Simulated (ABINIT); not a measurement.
# RbCl (Pm-3m): G0W0 in ABINIT against the bands in the self-energy

Wanted: the cheapest bands in the self-energy that holds the gap of RbCl (Pm-3m).

Program: ABINIT 10.8.3. Level of theory: LDA and many-body steps on it, plane waves. Results are calculated unless marked as measured.

**1. The structure**

It takes space group Pm-3m (No. 221, cubic). Conventional cell: a = 3.936 Å, b = 3.936 Å, c = 3.936 Å, α = 90.00°, β = 90.00°, γ = 90.00°. Nearest to Rb lie 8 Cl at 3.41 Å. Nearest to Cl lie 8 Rb at 3.41 Å. Farther neighbours and most contacts between anions are not listed.

The cell and positions are those that the Materials Project relaxed with its own functionals (PBE, PBE+U or r2SCAN), kept fixed. This is not the form that RbCl usually takes at ambient conditions.

**2. Screening, 2×2×2 mesh, 107 bands, screening to 176.9 eV**

This step: ABINIT 10.8.3; RPA screening on LDA, plane waves, norm-conserving pseudopotentials.

The RPA dielectric matrix is built and inverted for each q.

The input, run.abi:

```
acell 3*1.0 Angstrom
rprim 
  3.935970510000 0.000000000000 0.000000000000
  0.000000000000 3.935970510000 0.000000000000
  0.000000000000 0.000000000000 3.935970510000
ntypat 2
znucl 37 17
natom 2
typat 1 2
xred 
  0.000000000000 0.000000000000 0.000000000000
  0.500000000000 0.500000000000 0.500000000000
pp_dirpath "pseudos"
pseudos "Rb.upf, Cl.upf"
ecut 24
ngkpt 2 2 2
nshiftk 1
shiftk 0 0 0
kptopt 1
chksymbreak 0
istwfk *1
occopt 1
irdwfk 1
optdriver 3
nband 107
ecuteps 6.5
inclvkb 2
awtr 1
symchi 1
indata_prefix "in"
outdata_prefix "out"
tmpdata_prefix "tmp"
```

Started as:

```sh
> OMP_NUM_THREADS=1 mpirun -n 4 abinit run.abi > log
```

The log of the run:

```text
.Version 10.8.3 of ABINIT. v10.8.2 released Aug 2026.

 Symmetries : space group Pm -3 m (#221); Bravais cP (primitive cubic)
[... echo of the input left out ...]
== DATASET  1 ==================================================================
-   mpi_nproc: 4, omp_nthreads: 1 (-1 if OMP is not activated)

--- !DatasetInfo
iteration_state: {dtset: 1, }
dimensions: {natom: 2, nkpt: 4, mband: 107, nsppol: 1, nspinor: 1, nspden: 1, mpw: 2360, }
cutoff_energies: {ecut:  24.0, pawecutdg:  -1.0, }
electrons: {nelect:   1.60000000E+01, charge:   0.00000000E+00, occopt:   1.00000000E+00, tsmear:   1.00000000E-02, }

 SCREENING: Calculation of the susceptibility and dielectric matrices

 Based on a program developped by R.W. Godby, V. Olevano, G. Onida, and L. Reining.
 Incorporated in ABINIT by V. Olevano, G.-M. Rignanese, and M. Torrent.
.Using double precision arithmetic ; gwpc =  8

[... cell and pseudopotentials left out ...]
--------------------------------------------------------------------------------

 ==== K-mesh for the wavefunctions ====
 Number of points in the irreducible wedge :     4
[... list of points left out ...]
 Together with 48 symmetry operations and time-reversal symmetry
 yields     8 points in the full Brillouin Zone.

 ==== Q-mesh for the screening function ====
 Number of points in the irreducible wedge :     4
[... list of points left out ...]
 Together with 48 symmetry operations and time-reversal symmetry
 yields     8 points in the full Brillouin Zone.

 setmesh: FFT mesh size selected  =    25x   25x   25
          total number of points  =        15625

 vcoul_init : cutoff-mode = AUXILIARY_FUNCTION
 q-points for optical limit:   1
     1)      0.000010    0.000020    0.000030

- screening: taking advantage of time-reversal symmetry
- Maximum band index for partially occupied states nbvw = 8
- Remaining bands to be divided among processors   nbcw = 99
- Number of bands treated by each node ~24

 Number of electrons calculated from density =   16.0000; Expected =   16.0000
 average of density, n =  0.038884
 r_s =    1.8311
 omega_plasma =   19.0213 [eV]

 calculating chi0 at frequencies [eV] :
  1    0.000000E+00    0.000000E+00
  2    0.000000E+00    1.902127E+01

--------------------------------------------------------------------------------
  q-point number  1        q = ( 0.000000, 0.000000, 0.000000) [r.l.u.]
--------------------------------------------------------------------------------
[... chi0 elements left out ...]
 For q-point:  0.000010 0.000020 0.000030
  dielectric constant =   3.1303
  dielectric constant without local fields =   3.6241

  Average fulfillment of the sum rule on Im[epsilon] for q-point    1 :     78.50  [%]
[... wings left out ...]
  q-point number  2        q = ( 0.500000, 0.000000, 0.000000) [r.l.u.]
--------------------------------------------------------------------------------
[... chi0 elements left out ...]
  Average fulfillment of the sum rule on Im[epsilon] for q-point    2 :     83.73  [%]

 [... 2 further q-points ...]
```

Run time: 3.6 s. Hardware: 4 MPI ranks of Arm Neoverse V2, shared host; peak memory 0.45 GiB.

This step gave:

- ε∞ with local fields, on this mesh, along the program's q direction: 3.130
- the same without local fields: 3.624
- plasma frequency: 19.02 eV
- plane waves in the screening matrix: 341

Local fields lower ε∞ by 14 %. On a Γ-centred mesh this coarse the value itself is usually too large, while a short band sum pulls it down.

**3. 16 bands**

This step: G0W0 on LDA, plane waves, norm-conserving pseudopotentials.

Edit run.abi of step 2 so:

```diff
@@ -23,8 +23,17 @@
 irdwfk 1
-optdriver 3
-nband 107
+optdriver 4
+nband 16
+gwcalctyp 0
+ecutsigx 24
+symsigma 1
+nkptgw 2
+kptgw 
+  0.5000000000 0.5000000000 0.0000000000
+  0.0000000000 0.0000000000 0.0000000000
+bdgw 
+  6 10
+  6 11
 ecuteps 6.5
-inclvkb 2
-awtr 1
-symchi 1
+irdscr 1
+ppmodel 1
 indata_prefix "in"
```

The log of the run:

```text
.Version 10.8.3 of ABINIT. v10.8.2 released Aug 2026.

 Symmetries : space group Pm -3 m (#221); Bravais cP (primitive cubic)
[... echo of the input left out ...]
== DATASET  1 ==================================================================
-   mpi_nproc: 4, omp_nthreads: 1 (-1 if OMP is not activated)

--- !DatasetInfo
iteration_state: {dtset: 1, }
dimensions: {natom: 2, nkpt: 4, mband: 16, nsppol: 1, nspinor: 1, nspden: 1, mpw: 2360, }
cutoff_energies: {ecut:  24.0, pawecutdg:  -1.0, }
electrons: {nelect:   1.60000000E+01, charge:   0.00000000E+00, occopt:   1.00000000E+00, tsmear:   1.00000000E-02, }

 SIGMA: Calculation of the GW corrections

 Based on a program developped by R.W. Godby, V. Olevano, G. Onida, and L. Reining.
 Incorporated in ABINIT by V. Olevano, G.-M. Rignanese, and M. Torrent.
.Using double precision arithmetic ; gwpc =  8

[... cell and pseudopotentials left out ...]
--------------------------------------------------------------------------------

 ==== K-mesh for the wavefunctions ====
 Number of points in the irreducible wedge :     4
[... list of points left out ...]
 Together with 48 symmetry operations and time-reversal symmetry
 yields     8 points in the full Brillouin Zone.

 ==== Q-mesh for screening function ====
 Number of points in the irreducible wedge :     4
[... list of points left out ...]
 Together with 48 symmetry operations and time-reversal symmetry
 yields     8 points in the full Brillouin Zone.

 vcoul_init : cutoff-mode = AUXILIARY_FUNCTION
 q-points for optical limit:   1
     1)      0.000010    0.000020    0.000030
 setmesh: FFT mesh size selected  =    36x   36x   36
          total number of points  =        46656

 Number of electrons calculated from density =   16.0000; Expected =   16.0000
 average of density, n =  0.038884
 r_s =    1.8311
 omega_plasma =   19.0213 [eV]

 === KS Band Gaps ===
  >>>> For spin  1
   Minimum direct gap =   4.6201 [eV], located at k-point      :   0.0000  0.0000  0.0000
   Fundamental gap    =   4.5235 [eV], Top of valence bands at :   0.5000  0.5000  0.0000
                                       Bottom of conduction at :   0.0000  0.0000  0.0000
 SIGMA fundamental parameters:
 PLASMON POLE MODEL  1
 number of plane-waves for SigmaX                 2325
 number of plane-waves for SigmaC and W            341
 number of plane-waves for wavefunctions          2325
 number of bands                                    16
 number of independent spin polarizations            1
 number of spinorial components                      1
 number of k-points in IBZ                           4
 number of q-points in IBZ                           4
 number of symmetry operations                      48
 number of k-points in BZ                            8
 number of q-points in BZ                            8
 number of frequencies for dSigma/dE                 9
 frequency step for dSigma/dE [eV]                0.25
 number of omega for Sigma on real axis              0
 max omega for Sigma on real axis  [eV]           0.00
 zcut for avoiding poles [eV]                     0.10

 EPSILON^-1 parameters (SCR file):
 dimension of the eps^-1 matrix on file            341
 dimension of the eps^-1 matrix used               341
 number of plane-waves for wavefunctions          2325
 number of bands                                   107
 number of q-points in IBZ                           4
 number of frequencies                               2
 number of real frequencies                          1
 number of imag frequencies                          1

 matrix elements of self-energy operator (all in [eV])

 Perturbative Calculation

--- !SelfEnergy_ee
iteration_state: {dtset: 1, }
kpoint     : [   0.500,    0.500,    0.000, ]
spin       : 1
KS_gap     :    5.838
QP_gap     :    8.450
Delta_QP_KS:    2.612
data: !SigmaeeData |
     Band     E0 <VxcDFT>   SigX SigC(E0)      Z dSigC/dE  Sig(E)    E-E0       E
        6  -1.325 -13.412 -17.767   3.852   0.815  -0.227 -13.821  -0.410  -1.734
        7  -1.325 -13.412 -17.767   3.852   0.815  -0.227 -13.821  -0.410  -1.734
        8  -0.461 -14.135 -18.527   4.095   0.817  -0.225 -14.378  -0.243  -0.703
        9   5.377  -8.187  -3.322  -2.156   0.875  -0.143  -5.817   2.370   7.747
       10   6.177  -8.822  -3.834  -2.079   0.874  -0.144  -6.280   2.542   8.719

--- !SelfEnergy_ee
iteration_state: {dtset: 1, }
kpoint     : [   0.000,    0.000,    0.000, ]
spin       : 1
KS_gap     :    4.620
QP_gap     :    6.942
Delta_QP_KS:    2.322
data: !SigmaeeData |
     Band     E0 <VxcDFT>   SigX SigC(E0)      Z dSigC/dE  Sig(E)    E-E0       E
        6  -0.557 -14.071 -18.435   4.053   0.817  -0.224 -14.325  -0.253  -0.811
        7  -0.557 -14.071 -18.435   4.053   0.817  -0.224 -14.325  -0.253  -0.811
        8  -0.557 -14.071 -18.435   4.053   0.817  -0.224 -14.325  -0.253  -0.811
        9   4.063  -8.425  -3.597  -2.444   0.868  -0.153  -6.357   2.068   6.131
       10   5.467  -8.181  -3.334  -2.138   0.874  -0.144  -5.813   2.369   7.836
       11   5.467  -8.181  -3.334  -2.138   0.874  -0.144  -5.813   2.369   7.836

== END DATASET(S) ==============================================================
================================================================================

 -outvars: echo values of variables after computation  --------
           etotal      0.0000000000E+00
            nband          16
             nkpt           4
          spgroup         221
 [... the other variables as echoed above ...]

 Calculation completed.
```

The job ended after 3 s (4 MPI ranks; peak memory 0.14 GiB; 12 s of CPU time).

Numbers from this step:

| Property | Result |
| --- | --- |
| G0W0 gap on the points computed | 6.834 eV |
| starting gap on the mesh | 4.524 eV |
| k of the valence top | 0.5, 0.5, 0 |
| k of the conduction bottom | 0, 0, 0 |
| Z at the valence top | 0.817 |
| Z at the conduction bottom | 0.868 |
| least direct G0W0 gap on the computed points | 6.942 eV |

**4. 33 bands**

The self-energy is evaluated for the states that the input lists, and the levels follow from it, in one-shot runs by the linearised quasiparticle equation.

Edit run.abi of step 3 so:

```diff
@@ -24,3 +24,3 @@
 optdriver 4
-nband 16
+nband 33
 gwcalctyp 0
```

The log of the run:

```text
.Version 10.8.3 of ABINIT. v10.8.2 released Aug 2026.

 Symmetries : space group Pm -3 m (#221); Bravais cP (primitive cubic)
[... echo of the input left out ...]
== DATASET  1 ==================================================================
-   mpi_nproc: 4, omp_nthreads: 1 (-1 if OMP is not activated)

--- !DatasetInfo
iteration_state: {dtset: 1, }
dimensions: {natom: 2, nkpt: 4, mband: 33, nsppol: 1, nspinor: 1, nspden: 1, mpw: 2360, }
cutoff_energies: {ecut:  24.0, pawecutdg:  -1.0, }
electrons: {nelect:   1.60000000E+01, charge:   0.00000000E+00, occopt:   1.00000000E+00, tsmear:   1.00000000E-02, }

 SIGMA: Calculation of the GW corrections

 Based on a program developped by R.W. Godby, V. Olevano, G. Onida, and L. Reining.
 Incorporated in ABINIT by V. Olevano, G.-M. Rignanese, and M. Torrent.
.Using double precision arithmetic ; gwpc =  8

[... cell and pseudopotentials left out ...]
--------------------------------------------------------------------------------

 ==== K-mesh for the wavefunctions ====
 Number of points in the irreducible wedge :     4
[... list of points left out ...]
 Together with 48 symmetry operations and time-reversal symmetry
 yields     8 points in the full Brillouin Zone.

 ==== Q-mesh for screening function ====
 Number of points in the irreducible wedge :     4
[... list of points left out ...]
 Together with 48 symmetry operations and time-reversal symmetry
 yields     8 points in the full Brillouin Zone.

 vcoul_init : cutoff-mode = AUXILIARY_FUNCTION
 q-points for optical limit:   1
     1)      0.000010    0.000020    0.000030
 setmesh: FFT mesh size selected  =    36x   36x   36
          total number of points  =        46656

 Number of electrons calculated from density =   16.0000; Expected =   16.0000
[...]
number of omega for Sigma on real axis              0
 max omega for Sigma on real axis  [eV]           0.00
 zcut for avoiding poles [eV]                     0.10

 EPSILON^-1 parameters (SCR file):
 dimension of the eps^-1 matrix on file            341
 dimension of the eps^-1 matrix used               341
 number of plane-waves for wavefunctions          2325
 number of bands                                   107
 number of q-points in IBZ                           4
 number of frequencies                               2
 number of real frequencies                          1
 number of imag frequencies                          1

 matrix elements of self-energy operator (all in [eV])

 Perturbative Calculation

--- !SelfEnergy_ee
iteration_state: {dtset: 1, }
kpoint     : [   0.500,    0.500,    0.000, ]
spin       : 1
KS_gap     :    5.838
QP_gap     :    8.674
Delta_QP_KS:    2.837
data: !SigmaeeData |
     Band     E0 <VxcDFT>   SigX SigC(E0)      Z dSigC/dE  Sig(E)    E-E0       E
        6  -1.325 -13.412 -17.767   2.876   0.802  -0.247 -14.598  -1.186  -2.511
        7  -1.325 -13.412 -17.767   2.876   0.802  -0.247 -14.598  -1.186  -2.511
        8  -0.461 -14.135 -18.527   2.967   0.801  -0.248 -15.276  -1.141  -1.602
[...]
--- !SelfEnergy_ee
iteration_state: {dtset: 1, }
kpoint     : [   0.000,    0.000,    0.000, ]
spin       : 1
KS_gap     :    4.620
QP_gap     :    7.303
Delta_QP_KS:    2.683
data: !SigmaeeData |
     Band     E0 <VxcDFT>   SigX SigC(E0)      Z dSigC/dE  Sig(E)    E-E0       E
[...]
10   5.467  -8.181  -3.334  -2.812   0.860  -0.163  -6.431   1.751   7.218
       11   5.467  -8.181  -3.334  -2.812   0.860  -0.163  -6.431   1.751   7.218

== END DATASET(S) ==============================================================
================================================================================

 -outvars: echo values of variables after computation  --------
           etotal      0.0000000000E+00
            nband          33
             nkpt           4
          spgroup         221
 [... the other variables as echoed above ...]

 Calculation completed.
```

It took 4.1 s on 4 MPI ranks; peak memory 0.48 GiB.

This step gave:

| Quantity | Value |
| --- | --- |
| G0W0 gap on the points computed | 7.213 eV |
| starting gap on the mesh | 4.524 eV |
| k of the valence top | 0.5, 0.5, 0 |
| k of the conduction bottom | 0, 0, 0 |
| Z at the valence top | 0.801 |
| Z at the conduction bottom | 0.856 |
| least direct G0W0 gap on the computed points | 7.303 eV |

The gap on the mesh goes from 4.52 eV to 7.21 eV, a correction of +2.69 eV.

**5. 66 bands**

Edit run.abi of step 4 so:

```diff
@@ -24,3 +24,3 @@
 optdriver 4
-nband 33
+nband 66
 gwcalctyp 0
```

The log of the run:

```text
.Version 10.8.3 of ABINIT. v10.8.2 released Aug 2026.

 Symmetries : space group Pm -3 m (#221); Bravais cP (primitive cubic)
[... echo of the input left out ...]
== DATASET  1 ==================================================================
-   mpi_nproc: 4, omp_nthreads: 1 (-1 if OMP is not activated)

--- !DatasetInfo
iteration_state: {dtset: 1, }
dimensions: {natom: 2, nkpt: 4, mband: 66, nsppol: 1, nspinor: 1, nspden: 1, mpw: 2360, }
cutoff_energies: {ecut:  24.0, pawecutdg:  -1.0, }
[...]
Band     E0 <VxcDFT>   SigX SigC(E0)      Z dSigC/dE  Sig(E)    E-E0       E
[...]
10   5.467  -8.181  -3.334  -3.122   0.856  -0.168  -6.704   1.477   6.944
       11   5.467  -8.181  -3.334  -3.122   0.856  -0.168  -6.704   1.477   6.944

== END DATASET(S) ==============================================================
================================================================================

 -outvars: echo values of variables after computation  --------
           etotal      0.0000000000E+00
            nband          66
             nkpt           4
          spgroup         221
 [... the other variables as echoed above ...]

 Calculation completed.
```

The job ended after 6 s (4 MPI ranks; peak memory 0.49 GiB).

This step gave:

| Quantity | Value |
| --- | --- |
| G0W0 gap on the points computed | 7.307 eV |
| starting gap on the mesh | 4.524 eV |
| k of the valence top | 0.5, 0.5, 0 |
| k of the conduction bottom | 0, 0, 0 |
| least direct G0W0 gap on the computed points | 7.397 eV |

Against the run before, the gap moves by +0.094 eV.

**6. 107 bands**

Edit run.abi of step 5 so:

```diff
@@ -24,3 +24,3 @@
 optdriver 4
-nband 66
+nband 107
 gwcalctyp 0
```

The log of the run:

```text
.Version 10.8.3 of ABINIT. v10.8.2 released Aug 2026.

 Symmetries : space group Pm -3 m (#221); Bravais cP (primitive cubic)
[... echo of the input left out ...]
== DATASET  1 ==================================================================
-   mpi_nproc: 4, omp_nthreads: 1 (-1 if OMP is not activated)

--- !DatasetInfo
iteration_state: {dtset: 1, }
dimensions: {natom: 2, nkpt: 4, mband: 107, nsppol: 1, nspinor: 1, nspden: 1, mpw: 2360, }
cutoff_energies: {ecut:  24.0, pawecutdg:  -1.0, }
[...]
Band     E0 <VxcDFT>   SigX SigC(E0)      Z dSigC/dE  Sig(E)    E-E0       E
[...]
10   5.467  -8.181  -3.334  -3.214   0.855  -0.169  -6.785   1.397   6.864
       11   5.467  -8.181  -3.334  -3.214   0.855  -0.169  -6.785   1.397   6.864

== END DATASET(S) ==============================================================
================================================================================

 -outvars: echo values of variables after computation  --------
           etotal      0.0000000000E+00
            nband         107
             nkpt           4
          spgroup         221
 [... the other variables as echoed above ...]

 Calculation completed.
```

It took 8.3 s on 4 MPI ranks; peak memory 0.55 GiB; 33 s of CPU time.

This step gave:

- G0W0 gap on the points computed: 7.369 eV
- starting gap on the mesh: 4.524 eV
- k of the valence top: 0.5, 0.5, 0
- k of the conduction bottom: 0, 0, 0
- least direct G0W0 gap on the computed points: 7.458 eV

Against the run before, the gap moves by +0.062 eV.

**7. The runs together**

Times are wall times on 4 MPI ranks of Arm Neoverse V2, shared host, good to a factor of about two. A run's time includes the screening step that it read.

```tsv
run	mesh	bands	screening cutoff (eV)	DFT gap (eV)	gap on the mesh (eV)	direct (eV)	ε∞ used	time
16 bands	2×2×2	16	176.9	4.524	6.834	6.942	3.13	6.6 s
33 bands	2×2×2	33	176.9	4.524	7.213	7.303	3.13	7.7 s
66 bands	2×2×2	66	176.9	4.524	7.307	7.397	3.13	9.6 s
107 bands	2×2×2	107	176.9	4.524	7.369	7.458	3.13	12 s
```

**8. Results**

```json
{
 "16 bands": "6.834 eV",
 "33 bands": "7.213 eV",
 "66 bands": "7.307 eV",
 "107 bands": "7.369 eV",
 "known limits": "not at the basis limit; no spin-orbit coupling; coarse k mesh"
}
```

**Reading.** The setting moved: bands in the self-energy. From 16 bands to 107 bands the gap moves by +0.53 eV. The last step still moves it by +0.062 eV. Bands and screening cutoff are coupled, so a series along one setting does not show full convergence. Bands and cutoff are finite, so the gap is not at the basis limit. The miss can reach some tenths of an eV and take either sign; the mesh is an error of its own. In the G0W0 runs levels were corrected at 2 k points alone, so a gap called «on the mesh» is the least over those, and an edge elsewhere would be missed. The 2×2×2 mesh is coarse for this cell, which bears on the long-range parts of exchange and screening. The many-body steps are scalar-relativistic: spin-orbit coupling is not in them.

[Paths, hosts, dates, memory and timing lines, banners, echoed tables and standing remarks are left out of the program output.]

[Logs are printed without paths, hosts, clocks, repeated set-up lines and the standing remarks that a program may print on its own settings, such as how far it seeks lower states.]

[Runs of the session that timed out or met a known fault of the program may be left out.]

[Hosts, paths, dates, database ids (printed as entryN), source tags and the programs' standing remarks are cut or masked in the printed files.]

[G0W0 gaps are taken among the corrected bands and points alone; a level outside them can change the order at an edge.]

[Where the unnamed code stands beside ABINIT at settings called matched, ABINIT's density can come from a denser mesh and the files from another edition; pairs whose starting gaps differed by over 0.03 eV were left out, so agreement reads better than it is.]
